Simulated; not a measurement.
**Charge state −1 of H_i (bond centre, by O) in ZnO (P6_3mc)**

Aim: the structure, spin and electronic states of H_i (bond centre, by O) in ZnO (P6_3mc) with charge −1. The model is a cell of 72 host atoms with 1 H put in.

Main program and level: unnamed code; plane-wave PAW DFT, r2SCAN and HSE06; relaxation and single points of a defect supercell at fixed charge in a uniform background.

Report form: the programs' logs are mostly left out.

### Step 1. Set-up

The cell holds 73 atoms: 36 Zn, 36 O and 1 H. Its edges and angles: a = 9.705 Å, b = 9.705 Å, c = 10.424 Å, α = 90.0°, β = 90.0°, γ = 120.0°. It derives from ZnO (space group P6_3mc). Nearest the centre at fractional (0.500, 0.333, 0.470): H73 at 0.00 Å, O35 at 0.99 Å, Zn30 at 0.99 Å, Zn33 at 2.47 Å, O32 at 2.47 Å, O3 at 2.49 Å, Zn62 at 2.49 Å, O27 at 2.49 Å. The cell carries charge −1.

Coordinates:

The host's dielectric constants go in as inputs: (5.30, 5.30, 5.34) for the electrons alone, (10.11, 10.11, 10.97) with the ions, computed on the host (DFPT, PBEsol).

The cell's shortest repeat is 9.7 Å.

### Step 2. Relaxing the atoms, r2SCAN

Random displacements of about 0.05 Å break the site symmetry at the start, so that the relaxation can reach a distorted minimum if there is one. Forces are taken at one point at (¼, ¼, ¼). The cell holds 1 electron more than the neutral one, with a uniform background that keeps it neutral on the whole.

Contents of qm1.relax/input.yaml:

```yaml
crystal:
  lattice:
    - [3.23489536, 0.0, 0.0]
    - [-1.61744768, 2.80150156, 0.0]
    - [0.0, 0.0, 5.21220825]
  atoms:
    - { symbol: Zn, position: [0.666667, 0.333333, 0.500418] }
    - { symbol: Zn, position: [0.333333, 0.666667, 0.000418] }
    - { symbol: O, position: [0.666667, 0.333333, 0.879892] }
    - { symbol: O, position: [0.333333, 0.666667, 0.379892] }
  supercell: [3, 3, 2]
  defects:
    - { interstitial: { symbol: H, position: [0.5, 0.333333, 0.470078] } }
total_charge: -1
basis:
  ecutwfc: 500
  xc_grid: 2
hamiltonian:
  xc: r2scan
  pseudopotentials: { kind: paw, paw: { folder: soft_1 } }
kpoints:
  mp_grid: { grid: [1, 1, 1], shift: [0.25, 0.25, 0.25] }
scf:
  occupations: { method: fixed }
  max_iter: 100
output:
  forces: true
  charged_corrections:
    epsilon: [5.3, 5.3, 5.34]
    static_epsilon: [10.11, 10.11, 10.97]
    defect_position: [0.5, 0.333333, 0.470078]
relax:
  f_tol: 0.02
  max_steps: 60
  random_displacement: { amplitude: 0.05, seed: 8940 }
checkpoint:
  write: "../qm1.relax.run"
  compress: false
  write_wavefunctions: true
  write_every: 100000
```

Launch:

```bash
$ dft run input.yaml --threads 32 --pin off --max-ram 84787MiB --backend cuda --events-out ev --progress --plain --runs-dir out --max-vram 78GiB
```

The job ended after 13 s (1 × NVIDIA GB200 with 32 threads of Arm Neoverse V2, shared host; peak memory 1.6 GiB; 38 s of CPU time).

Relaxation path:

| step | energy less that of the first step (eV) | largest force component (eV/Å) |
| --- | --- | --- |
| 1 | 0.0000 | 20.9552 |
| 2 | -3.1443 | 10.1683 |
| 3 | -4.6850 | 5.4491 |
| 4 | -5.4014 | 2.5684 |
| 5 | -5.7219 | 0.4348 |
| 6 | -5.8075 | 0.2767 |
| 7 | -5.8339 | 0.2522 |
| 8 | -5.8272 | 0.3170 |
| 9 | -5.8488 | 0.2031 |
| 10 | -5.8458 | 0.5986 |
| 11 | -5.8499 | 0.0113 |

Relaxation steps 8, 10 were tried and not accepted.

The atoms that moved most (Å, from the sites as typed, ahead of the random displacement, the mean shift of all atoms taken out):

| atom | dx | dy | dz | length |
| --- | --- | --- | --- | --- |
| Zn30 | -0.002 | -0.664 | 0.305 | 0.730 |
| H73 | 0.018 | 0.177 | -0.323 | 0.369 |
| O35 | 0.012 | 0.203 | -0.138 | 0.246 |
| Zn33 | -0.001 | 0.080 | -0.223 | 0.237 |
| O32 | -0.007 | -0.041 | 0.118 | 0.125 |
| Zn5 | -0.064 | -0.020 | 0.082 | 0.106 |
| Zn62 | 0.090 | 0.042 | 0.035 | 0.105 |
| Zn29 | 0.053 | -0.021 | 0.080 | 0.099 |

The largest force component ends at 0.0113 eV/Å, within the tolerance of 0.02 eV/Å. The energy fell by 5.85 eV, counted from the randomly displaced start.

Neighbours of H73 at the end:

| atom | distance (Å) |
| --- | --- |
| O35 | 0.968 |
| Zn30 | 2.009 |
| Zn33 | 2.347 |
| Zn62 | 2.512 |
| Zn38 | 2.519 |
| O27 | 2.632 |
| O3 | 2.655 |
| O28 | 2.798 |

### Step 3. Single point

The relaxed structure is kept and the sampling changed to a 2×2×2 shifted mesh. This run also reports how far each state near the gap is spread.

The sampling is now a 2×2×2 shifted mesh.

Contents of qm1.semi/input.yaml:

```yaml
crystal:
  checkpoint: "../qm1.relax.run"
  host: checkpoint
total_charge: -1
basis:
  ecutwfc: 500
  xc_grid: 2
hamiltonian:
  xc: r2scan
  pseudopotentials: { kind: paw, paw: { folder: soft_1 } }
kpoints:
  mp_grid: { grid: [2, 2, 2], shift: [0.5, 0.5, 0.5] }
scf:
  occupations: { method: fixed }
  max_iter: 100
output:
  forces: true
  charged_corrections:
    epsilon: [5.3, 5.3, 5.34]
    static_epsilon: [10.11, 10.11, 10.97]
    defect_position: [0.5, 0.333333, 0.470078]
  eigenvalues: true
  eigenstates: { localisation: true }
checkpoint:
  read: "../qm1.relax.run"
  write: "../qm1.semi.run"
  compress: false
  write_wavefunctions: false
  write_every: 100000
```

Wall time 4 s (1 × NVIDIA GB200 with 32 threads); peak memory 1.7 GiB; 28 s of CPU time.

Under r2SCAN at a 2×2×2 shifted mesh the largest force component on this structure is 0.07 eV/Å.

States next to the filling edge at the first k-point, on the run's own zero (eigenstates.tsv). The participation number counts the atoms that a state is spread over, of 73; bands count from 0.

| spin | band | energy (eV) | occupation | participation | largest share on | share |
| --- | --- | --- | --- | --- | --- | --- |
| both | 319 | 6.534 | 2.00 | 49.4 | O44 | 0.03 |
| both | 320 | 6.542 | 2.00 | 52.4 | O44 | 0.04 |
| both | 321 | 6.549 | 2.00 | 54.7 | O31 | 0.04 |
| both | 322 | 6.679 | 2.00 | 57.9 | O51 | 0.03 |
| both | 323 | 6.760 | 2.00 | 54.7 | O23 | 0.03 |
| both | 324 | 9.466 | 2.00 | 69.4 | Zn30 | 0.03 |
| both | 325 | 10.259 | 0.00 | 51.1 | Zn30 | 0.06 |
| both | 326 | 10.415 | 0.00 | 59.8 | Zn45 | 0.03 |
| both | 327 | 10.628 | 0.00 | 68.4 | H73 | 0.02 |
| both | 328 | 11.227 | 0.00 | 55.4 | Zn30 | 0.03 |
| both | 329 | 11.342 | 0.00 | 58.8 | O55 | 0.03 |

Under r2SCAN at the first k-point of a 2×2×2 shifted mesh, the highest filled state is spread over 69 of 73 atoms, and the lowest empty one, 0.79 eV above it, is spread over 51 of 73 atoms.

### Step 4. Relaxing the atoms, HSE06

A change of functional changes the forces, most of all where a carrier localises, so the structure is relaxed again under HSE06.

The sampling is now one point at (¼, ¼, ¼).

Contents of qm1.hrelax/input.yaml:

```yaml
crystal:
  checkpoint: "../qm1.relax.run"
  host: checkpoint
total_charge: -1
basis:
  ecutwfc: 420
  xc_grid: 2
hamiltonian:
  xc: hse06
  pseudopotentials: { kind: paw, paw: { folder: soft_1 } }
kpoints:
  mp_grid: { grid: [1, 1, 1], shift: [0.25, 0.25, 0.25] }
scf:
  occupations: { method: fixed }
  max_iter: 100
output:
  forces: true
  charged_corrections:
    epsilon: [5.3, 5.3, 5.34]
    static_epsilon: [10.11, 10.11, 10.97]
    defect_position: [0.5, 0.333333, 0.470078]
relax:
  f_tol: 0.03
  max_steps: 40
  escape_saddle: false
checkpoint:
  write: "../qm1.hrelax.run"
  compress: false
  write_wavefunctions: true
  write_every: 100000
```

Elapsed: 33 s, on 1 × NVIDIA GB200 with 32 threads; peak memory 2.5 GiB; 2.4 min of CPU time.

The steps of the relaxation:

| step | energy less that of the first step (eV) | largest force component (eV/Å) |
| --- | --- | --- |
| 1 | 0.0000 | 0.3514 |
| 2 | -0.0020 | 0.0971 |
| 3 | -0.0026 | 0.0286 |
| 4 | -0.0029 | 0.0523 |
| 5 | -0.0033 | 0.0373 |
| 6 | -0.0034 | 0.0114 |

The atoms that moved most (Å):

| atom | dx | dy | dz | length |
| --- | --- | --- | --- | --- |
| H73 | 0.007 | -0.013 | -0.073 | 0.075 |
| Zn33 | 0.000 | 0.009 | -0.015 | 0.018 |
| O35 | 0.001 | -0.013 | -0.009 | 0.016 |
| Zn30 | -0.001 | 0.013 | 0.008 | 0.015 |
| Zn38 | 0.006 | -0.011 | -0.002 | 0.013 |
| Zn62 | -0.007 | -0.010 | -0.002 | 0.012 |
| O32 | 0.000 | 0.002 | 0.009 | 0.009 |
| O43 | -0.002 | -0.007 | 0.004 | 0.009 |

The largest force component ends at 0.0114 eV/Å, within the tolerance of 0.03 eV/Å. The energy fell by 0.00 eV.

Neighbours of H73 at the end:

| atom | distance (Å) |
| --- | --- |
| O35 | 0.962 |
| Zn30 | 2.027 |
| Zn33 | 2.301 |
| Zn62 | 2.524 |
| Zn38 | 2.540 |
| O27 | 2.614 |
| O3 | 2.648 |
| O28 | 2.722 |

### Step 5. Levels and charges at this geometry

This run also reports how far each state near the gap is spread.

Contents of qm1.hyb/input.yaml:

```yaml
crystal:
  checkpoint: "../qm1.hrelax.run"
  host: checkpoint
total_charge: -1
basis:
  ecutwfc: 420
  xc_grid: 2
hamiltonian:
  xc: hse06
  pseudopotentials: { kind: paw, paw: { folder: soft_1 } }
kpoints:
  mp_grid: { grid: [1, 1, 1], shift: [0.25, 0.25, 0.25] }
scf:
  occupations: { method: fixed }
  max_iter: 100
output:
  forces: true
  charged_corrections:
    epsilon: [5.3, 5.3, 5.34]
    static_epsilon: [10.11, 10.11, 10.97]
    defect_position: [0.5, 0.333333, 0.470078]
  eigenvalues: true
  eigenstates: { localisation: true }
checkpoint:
  read: "../qm1.hrelax.run"
  write: "../qm1.hyb.run"
  compress: false
  write_wavefunctions: false
  write_every: 100000
```

Elapsed: 7.8 s, on 1 × NVIDIA GB200 with 32 threads; peak memory 2.4 GiB.

Under HSE06 at one point at (¼, ¼, ¼), the highest filled state is spread over 69 of 73 atoms, and the lowest empty one, 1.04 eV above it, is spread over 51 of 73 atoms.

### Step 6. Results

```
charge                                                                    : −1
total moment                                                              : none, the run has no spin polarisation
energy gained in the first finished relaxation of this state as set up    : 5.85 eV, from the start as set up
largest displacement from the places given at the start (HSE06)           : 0.73 Å, counted against the far atoms
neighbours of H73 (HSE06)                                                 : O 0.96, Zn 2.03, Zn 2.30, Zn 2.52, Zn 2.54, O 2.61, O 2.65 Å
highest filled state at the first k-point (r2SCAN, 2×2×2 shifted mesh)    : spread over 69 of 73 atoms
lowest empty state at the first k-point (r2SCAN, 2×2×2 shifted mesh)      : 0.79 eV above it, spread over 51 of 73 atoms
highest filled state at the first k-point (HSE06, one point at (¼, ¼, ¼)) : spread over 69 of 73 atoms
lowest empty state at the first k-point (HSE06, one point at (¼, ¼, ¼))   : 1.04 eV above it, spread over 51 of 73 atoms
```

In words: At charge −1 the cell relaxes by 5.85 eV from its start (a figure that depends in part on that start) in its first finished relaxation; after the last one (HSE06) atoms stand up to 0.73 Å from the places given at the start; at the first k-point (r2SCAN, 2×2×2 shifted mesh) the highest filled state is spread over 69 of 73 atoms and the lowest empty one lies 0.79 eV above it. The energy fell by 5.850 eV from the randomly displaced start; against the sites as typed, Zn30 ends farthest off, by 0.73 Å, once the mean shift is taken out. Under r2SCAN at a 2×2×2 shifted mesh, the place-levels run that reads this state adds a band-filling term of -1.83 eV, which it does where it finds carriers beyond a band edge of the host. Under HSE06, first to last step the energy falls by 0.003 eV; the largest move, 0.07 Å, is that of H73. Limits (HSE06 results): one k-point off the zone centre stands for the whole zone.

[Logs are printed without paths, hosts, clocks, repeated set-up lines and the standing remarks that a program may print on its own settings, such as how far it seeks lower states.]

[Hosts, paths, dates, database ids (printed as entryN), source tags and the programs' standing remarks are cut or masked in the printed files.]

[A defect's name tells the site on which it was built; relaxed atoms can leave that site.]

[For some hosts the program warned that the k-mesh of the response run may be too coarse for force constants and the static dielectric constant; such warnings are not shown here.]
